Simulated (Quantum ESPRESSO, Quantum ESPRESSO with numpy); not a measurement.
# C (Diamond): band edges against volume, part 3 of 3

How do the gap and the masses of C (Diamond) follow its volume? The cell was relaxed beforehand at this level; its volume lies 1.1 % under that of the starting entry.

Quantum ESPRESSO 7.5; DFT PBEsol, scalar-relativistic, plane waves, GBRV ultrasoft pseudopotentials.

So far, gap (eV): step 4 (band edges, V/V0 = 1) 4.03; step 10 (cell volume -4.0 %) 4.13; step 12 (cell volume +4.0 %) 3.95; step 14 (cell volume -6.0 %) 4.18; step 16 (cell volume +6.0 %) 3.91.

## (18) Band edges, V/V0 = 0.91

File bands.in:

```
 &control
  verbosity = 'high'
    calculation='bands',
    prefix='x',
    outdir='./tmp',
    pseudo_dir='./pseudo',
 /
 &system
  nbnd = 12
    ibrav=0,
    nat=2,
    ntyp=1,
    ecutwfc=45.0,
    ecutrho=270.0,
    occupations='smearing',
    smearing='gaussian',
    degauss=0.001,
 /
 &electrons
  diago_full_acc = .true.
  diago_thr_init = 1.0d-9
    conv_thr=1.0d-10,
    mixing_beta=0.7,
    electron_maxstep=100,
 /
ATOMIC_SPECIES
 C      12.0110  C.upf
CELL_PARAMETERS angstrom
     0.000000000    1.722053424    1.722053424
     1.722053424    0.000000000    1.722053424
     1.722053424    1.722053424    0.000000000
ATOMIC_POSITIONS crystal
 C      0.500000000   0.500000000   0.500000000
 C      0.750000000   0.750000000   0.750000000
K_POINTS crystal
 106
   0.000000000  0.371364241  0.371364241 1
   0.000000000  0.382327174  0.382327174 1
   0.010962933  0.371364241  0.382327174 1
   0.010962933  0.382327174  0.371364241 1
   0.007751964  0.379116205  0.386868169 1
  -0.007751964  0.379116205  0.371364241 1
   0.007751964  0.386868169  0.379116205 1
  -0.007751964  0.371364241  0.379116205 1
      [... 98 more points cut here ...]
```

The run is started by

```sh
> OMP_NUM_THREADS=1 mpirun -n 3 pw.x -nk 3 -in bands.in > bands.out
```

Log:

```text
[banner, memory and clock lines left out]
Program PWSCF v.7.5

     Atomic positions and unit cell read from directory:
     ./tmp/x.save/

     Message from routine setup:
     using ibrav=0 with symmetry is DISCOURAGED, use correct ibrav instead

     G-vector sticks info

     bravais-lattice index     =            0
     lattice parameter (alat)  =       4.6021  a.u.
     unit-cell volume          =      68.9234 (a.u.)^3
     number of atoms/cell      =            2
     number of atomic types    =            1
     number of electrons       =         8.00
[...]
39.4546  40.3707  50.3555  51.1320

          k = 0.5252 0.0155-0.0000 (   351 PWs)   bands (ev):

    -2.3154   6.4321   8.9393   8.9483  19.5778  22.2392  31.6710  31.6924
    39.3251  40.2830  49.8335  51.3510

          k = 0.5252 0.0000 0.0155 (   351 PWs)   bands (ev):

    -2.3154   6.4321   8.9393   8.9483  19.5778  22.2392  31.6710  31.6924
    39.3251  40.2830  49.8335  51.3510

     [... levels at further points cut ...]
          k = 0.0067-0.0067-0.0067 (   339 PWs)   bands (ev):

    -7.6647  15.2824  15.2978  15.2978  21.1368  21.1368  21.1441  31.1511
    35.6897  42.8710  42.8710  43.7727

     XML data file, pseudopotentials, collected wavefunctions
```

Run time: 2.8 s. Hardware: 3 MPI ranks of Intel Xeon at 2.80GHz (Skylake/Cascade Lake), shared host; peak memory 0.16 GiB; 7.7 s of CPU time.

Principal masses from central differences at 0.008 and 0.03 1/Å; none where several bands meet, where no mass tensor could be fitted or where the gap at the point is too small for a parabola; 0.04 and 0.08 1/Å away from Γ, extrapolated to zero step, since the plane-wave count jumps with k. Band extrema:

```csv
band,point,k1,k2,k3,valleys in the zone,degeneracy,E - E_VBM (eV),direct gap there (eV),m1 (m_e),m2 (m_e),m3 (m_e),DOS mass of one valley (m_e),conductivity mass (m_e),non-parabolicity (1/eV)
conduction,Γ-X 0.74,0,0.3714,0.3714,6,1,4.253,10.6,0.286,0.286,1.69,0.517,0.395,-
valence,Γ,0,0,0,1,3,0,5.827,-,-,-,-,-,-
```

The gap is 4.253 eV, +218 meV against the first member of the series.

## (19) Cell, V/V0 = 0.88

The cell differs from the one that the last finished run ended in (a 2.435 → 2.408 Å, b 2.435 → 2.408 Å, c 2.435 → 2.408 Å).

File scf.in:

```
 &control
    calculation='scf',
    prefix='x',
    outdir='./tmp',
    pseudo_dir='./pseudo',
    tprnfor=.true.,
    tstress=.true.,
 /
 &system
    ibrav=0,
    nat=2,
    ntyp=1,
    ecutwfc=45.0,
    ecutrho=270.0,
    occupations='smearing',
    smearing='gaussian',
    degauss=0.001,
 /
 &electrons
    conv_thr=1.0d-10,
    mixing_beta=0.7,
    electron_maxstep=100,
 /
ATOMIC_SPECIES
 C      12.0110  C.upf
CELL_PARAMETERS angstrom
     0.000000000    1.702917913    1.702917913
     1.702917913    0.000000000    1.702917913
     1.702917913    1.702917913    0.000000000
ATOMIC_POSITIONS crystal
 C      0.500000000   0.500000000   0.500000000
 C      0.750000000   0.750000000   0.750000000
K_POINTS automatic
 8 8 8 0 0 0
```

The run is started by

```sh
> OMP_NUM_THREADS=1 mpirun -n 3 pw.x -nk 3 -in scf.in > scf.out
```

Log:

```text
[banner, memory and clock lines left out]
Program PWSCF v.7.5

     Message from routine setup:
     using ibrav=0 with symmetry is DISCOURAGED, use correct ibrav instead

     G-vector sticks info

     bravais-lattice index     =            0
     lattice parameter (alat)  =       4.5510  a.u.
     unit-cell volume          =      66.6512 (a.u.)^3
     number of atoms/cell      =            2
     number of atomic types    =            1
[...]
Total force =     0.000000     Total SCF correction =     0.000000

     Computing stress (Cartesian axis) and pressure

          total   stress  (Ry/bohr**3)                   (kbar)     P=      723.44
   0.00491786  -0.00000000  -0.00000000          723.44       -0.00       -0.00
  -0.00000000   0.00491786   0.00000000           -0.00      723.44        0.00
  -0.00000000  -0.00000000   0.00491786           -0.00       -0.00      723.44

     XML data file, charge density, pseudopotentials, collected wavefunctions
[key lines of the parts left out:]
!    total energy              =     -22.92701715 Ry
the Fermi energy is    19.0639 ev
convergence has been achieved in   6 iterations
```

The job ended after 2.2 s (3 MPI ranks; peak memory 0.16 GiB).

The pressure is 72.34 GPa.

The run ends at a pressure of 72.34 GPa.

## (20) Band edges, V/V0 = 0.88

File bands.in:

```
 &control
  verbosity = 'high'
    calculation='bands',
    prefix='x',
    outdir='./tmp',
    pseudo_dir='./pseudo',
 /
 &system
  nbnd = 12
    ibrav=0,
    nat=2,
    ntyp=1,
    ecutwfc=45.0,
    ecutrho=270.0,
    occupations='smearing',
    smearing='gaussian',
    degauss=0.001,
 /
 &electrons
  diago_full_acc = .true.
  diago_thr_init = 1.0d-9
    conv_thr=1.0d-10,
    mixing_beta=0.7,
    electron_maxstep=100,
 /
ATOMIC_SPECIES
 C      12.0110  C.upf
CELL_PARAMETERS angstrom
     0.000000000    1.702917913    1.702917913
     1.702917913    0.000000000    1.702917913
     1.702917913    1.702917913    0.000000000
ATOMIC_POSITIONS crystal
 C      0.500000000   0.500000000   0.500000000
 C      0.750000000   0.750000000   0.750000000
K_POINTS crystal
 106
   0.000000000  0.373024462  0.373024462 1
   0.000000000  0.383865574  0.383865574 1
   0.010841112  0.373024462  0.383865574 1
   0.010841112  0.383865574  0.373024462 1
   0.007665824  0.380690286  0.388356110 1
  -0.007665824  0.380690286  0.373024462 1
   0.007665824  0.388356110  0.380690286 1
  -0.007665824  0.373024462  0.380690286 1
      [... 98 more points cut here ...]
```

The run is started by

```sh
> OMP_NUM_THREADS=1 mpirun -n 3 pw.x -nk 3 -in bands.in > bands.out
```

Log:

```text
[banner, memory and clock lines left out]
Program PWSCF v.7.5

     Atomic positions and unit cell read from directory:
     ./tmp/x.save/

     Message from routine setup:
     using ibrav=0 with symmetry is DISCOURAGED, use correct ibrav instead

     G-vector sticks info

     bravais-lattice index     =            0
     lattice parameter (alat)  =       4.5510  a.u.
     unit-cell volume          =      66.6512 (a.u.)^3
     number of atoms/cell      =            2
     number of atomic types    =            1
     number of electrons       =         8.00
[...]
40.9161  41.6532  51.6531  52.4542

          k = 0.5275 0.0153-0.0000 (   327 PWs)   bands (ev):

    -1.9691   6.8899   9.3826   9.3911  20.3237  22.9446  32.8466  32.8680
    40.7932  41.5595  51.1267  52.6823

          k = 0.5275-0.0000 0.0153 (   327 PWs)   bands (ev):

    -1.9691   6.8899   9.3826   9.3911  20.3237  22.9446  32.8466  32.8680
    40.7932  41.5595  51.1267  52.6823

     [... levels at further points cut ...]
          k = 0.0066-0.0066-0.0066 (   331 PWs)   bands (ev):

    -7.4888  15.9471  15.9625  15.9625  21.8946  21.8946  21.9022  32.6328
    36.8345  43.9363  43.9363  44.8447

     XML data file, pseudopotentials, collected wavefunctions
```

Wall time 3 s (3 MPI ranks); peak memory 0.16 GiB.

Principal masses from central differences at 0.008 and 0.03 1/Å; none where several bands meet, where no mass tensor could be fitted or where the gap at the point is too small for a parabola; 0.04 and 0.08 1/Å away from Γ, extrapolated to zero step, since the plane-wave count jumps with k. Band extrema:

```csv
band,point,k1,k2,k3,valleys in the zone,degeneracy,E - E_VBM (eV),direct gap there (eV),m1 (m_e),m2 (m_e),m3 (m_e),DOS mass of one valley (m_e),conductivity mass (m_e),non-parabolicity (1/eV)
conduction,Γ-X 0.75,0,0.373,0.373,6,1,4.335,10.91,0.286,0.286,1.72,0.52,0.396,-
valence,Γ,0,0,0,1,3,0,5.92,-,-,-,-,-,-
```

The gap is 4.335 eV, +300 meV against the first member of the series.

## (21) The series

This step: DFT PBEsol, scalar-relativistic, plane waves, GBRV ultrasoft pseudopotentials (Quantum ESPRESSO with numpy post-processing).

Volume imposed; symmetry fixes shape and sites; hole masses are thermal values and scatter by a few per cent. Series, by row:

```csv
V/V0,strain of the first free axis,strain of the second free axis,pressure (GPa),volume (Å³/atom),gap (eV),VBM,CBM,electron conductivity mass (m_e),hole conductivity mass (m_e)
0.88,-,-,72.34,4.938,4.335,Γ,Γ-X 0.75,0.396,0.44
0.91,-,-,50.28,5.107,4.253,Γ,Γ-X 0.74,0.395,0.445
0.94,-,-,31.14,5.275,4.177,Γ,Γ-X 0.74,0.395,0.448
0.96,-,-,19.78,5.387,4.128,Γ,Γ-X 0.74,0.395,0.45
0.98,-,-,9.45,5.5,4.08,Γ,Γ-X 0.74,0.394,0.451
1,-,-,0.03,5.612,4.035,Γ,Γ-X 0.73,0.394,0.454
1.02,-,-,-8.56,5.724,3.991,Γ,Γ-X 0.73,0.395,0.455
1.04,-,-,-16.38,5.836,3.948,Γ,Γ-X 0.73,0.395,0.455
1.06,-,-,-23.51,5.948,3.906,Γ,Γ-X 0.73,0.395,0.458
```

## (22) What came out

```yaml
v_v0_0p88: gap 4.335 eV, electron conductivity mass 0.396 mₑ, pressure 72.3 GPa
v_v0_0p91: gap 4.253 eV, electron conductivity mass 0.395 mₑ, pressure 50.3 GPa
v_v0_0p94: gap 4.177 eV, electron conductivity mass 0.395 mₑ, pressure 31.1 GPa
v_v0_0p96: gap 4.128 eV, electron conductivity mass 0.395 mₑ, pressure 19.8 GPa
v_v0_0p98: gap 4.080 eV, electron conductivity mass 0.394 mₑ, pressure 9.4 GPa
v_v0_1: gap 4.035 eV, electron conductivity mass 0.394 mₑ, pressure 0.0 GPa
v_v0_1p02: gap 3.991 eV, electron conductivity mass 0.395 mₑ, pressure -8.6 GPa
v_v0_1p04: gap 3.948 eV, electron conductivity mass 0.395 mₑ, pressure -16.4 GPa
v_v0_1p06: gap 3.906 eV, electron conductivity mass 0.395 mₑ, pressure -23.5 GPa
```

**Reading.** A parabola through the 5 volumes nearest rest with the conduction minimum at Γ–X gives dE_g/dlnV = -2.24 eV at V/V0 = 1, and the pressures give a bulk modulus of 450 GPa there, so the gap moves by 5 meV/GPa. The structure type is kept, and no dislocations or phase changes relieve the strain. Masses in the series are curvatures where the edge is a single band and thermal averages where it is degenerate or crowded, so they are not all alike in kind. Semilocal functionals usually give gaps that are too small, and light masses that are too light along with them. Without spin–orbit coupling the valence top is threefold; the coupling would split off one band and change the heavy-hole masses.

[Launcher and loader lines and one remark on files are left out of these logs.]

[Logs are printed without paths, hosts, clocks, repeated set-up lines and the standing remarks that a program may print on its own settings, such as how far it seeks lower states.]

[Hosts, paths, dates, database ids (printed as entryN), source tags and the programs' standing remarks are cut or masked in the printed files.]
